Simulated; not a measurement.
## Collinear magnetic orders of NiI2: cost of one run

PBE with U = 6 eV on Ni d; plane-wave spin-polarised DFT, collinear, default PAW files, self-consistent single point. The cell holds 6 atoms.

The database entry behind the starting cell differs from later determinations by our own check (an axis about 0.9 % short against later determinations), so it need not match the best structure at ambient conditions.

To compare like with like, the orbital state of the lowest run so far is carried over.

This order needs a doubled cell of 6 atoms.

input.yaml

```yaml
crystal:
  lattice:
    - [1.946, 1.1235236238, 6.5446666667]
    - [-1.946, 1.1235236238, 6.5446666667]
    - [0.0, -4.4940944954, 13.0893333334]
  atoms:
    - { symbol: Ni, position: [0.0, 0.0, 0.0], spin: 2.0 }
    - { symbol: Ni, position: [0.0, 0.0, 0.5], spin: -2.0 }
    - { symbol: I, position: [0.25, 0.25, 0.125] }
    - { symbol: I, position: [0.25, 0.25, 0.625] }
    - { symbol: I, position: [0.75, 0.75, 0.375] }
    - { symbol: I, position: [0.75, 0.75, 0.875] }
magnetization:
  spin_polarized: true
kpoints:
  mp_grid: { grid: [8, 8, 4] }
hamiltonian:
  xc: pbe
  hubbard:
    occupation_matrices:
      a0_more:
        matrix:
          - [0.9973, 0.0, 0.0, 0.0, 0.0]
          - [0.0, 0.9979, 0.0, 0.0, -0.0003]
          - [0.0, 0.0, 0.9979, -0.0003, 0.0]
          - [0.0, 0.0, -0.0003, 0.9973, 0.0]
          - [0.0, -0.0003, 0.0, 0.0, 0.9973]
      a0_less:
        matrix:
          - [0.9948, 0.0, 0.0, 0.0, 0.0]
          - [0.0, 0.484, 0.0, 0.0, 0.3462]
          - [0.0, 0.0, 0.484, 0.3462, 0.0]
          - [0.0, 0.0, 0.3462, 0.7601, 0.0]
          - [0.0, 0.3462, 0.0, 0.0, 0.7601]
    sites:
      - { site: 0, l: d, u_eff: 6.0, starting_ns: [{ spin: up, occupation_matrix: a0_more }, { spin: down, occupation_matrix: a0_less }] }
      - { site: 1, l: d, u_eff: 6.0, starting_ns: [{ spin: up, occupation_matrix: a0_less }, { spin: down, occupation_matrix: a0_more }] }
scf:
  occupations: { method: fermi_dirac, width: 0.1 }
  lower_state_search: "off"
checkpoint:
  write: ground.run
  compress: false
  write_wavefunctions: false
  write_every: 100000
```

The run is started by

```
$ dft run input.yaml --threads 2 --pin off --max-ram 5120MiB --backend cpu --events-out ev --progress --plain --runs-dir out
```

The cutoff in use is 420 eV. For reference, a run of the same kind (3 atoms, 150 k-points, 33 bands, 1,713 plane waves and two spins; 16 SCF cycles) took 28 s and 0.88 GiB on the same hardware.

What time and memory should one allow on 2 threads of Arm Neoverse V2, shared host?

A cutoff of 420 eV is a sphere of radius 10.5 Å⁻¹, so a cell of 172 Å³ holds about V·G³/6π² = 3,356 plane waves. Symmetry cuts the 8×8×4 mesh from 256 to 78 points. The run has 78 k-points, 65 bands, 3,379 plane waves and two spins. Taking the work of a cycle as k-points × spins × bands × plane waves, that is 2 times the reference, or 56 s at the reference's 16 cycles. The run needed 17 SCF cycles, which makes it about 59 s. One copy of the wavefunctions takes 0.51 GiB at 16 bytes a coefficient, against 0.25 GiB in the reference; grids, projectors and work arrays come on top. Measured: about 36 s, with a peak of 1.5 GiB. The run was quicker than this simple count says.

[Logs and program files are shortened in this print: banners, set-up blocks, solver, clock and traceback lines can be left out without a mark of their own.]

[Logs are printed without paths, hosts, clocks, repeated set-up lines and the standing remarks that a program may print on its own settings, such as how far it seeks lower states.]

[Hosts, paths, dates, database ids (printed as entryN), source tags and the programs' standing remarks are cut or masked in the printed files.]

[Where a cell is said to come from a database of computed structures, the database is the Materials Project.]
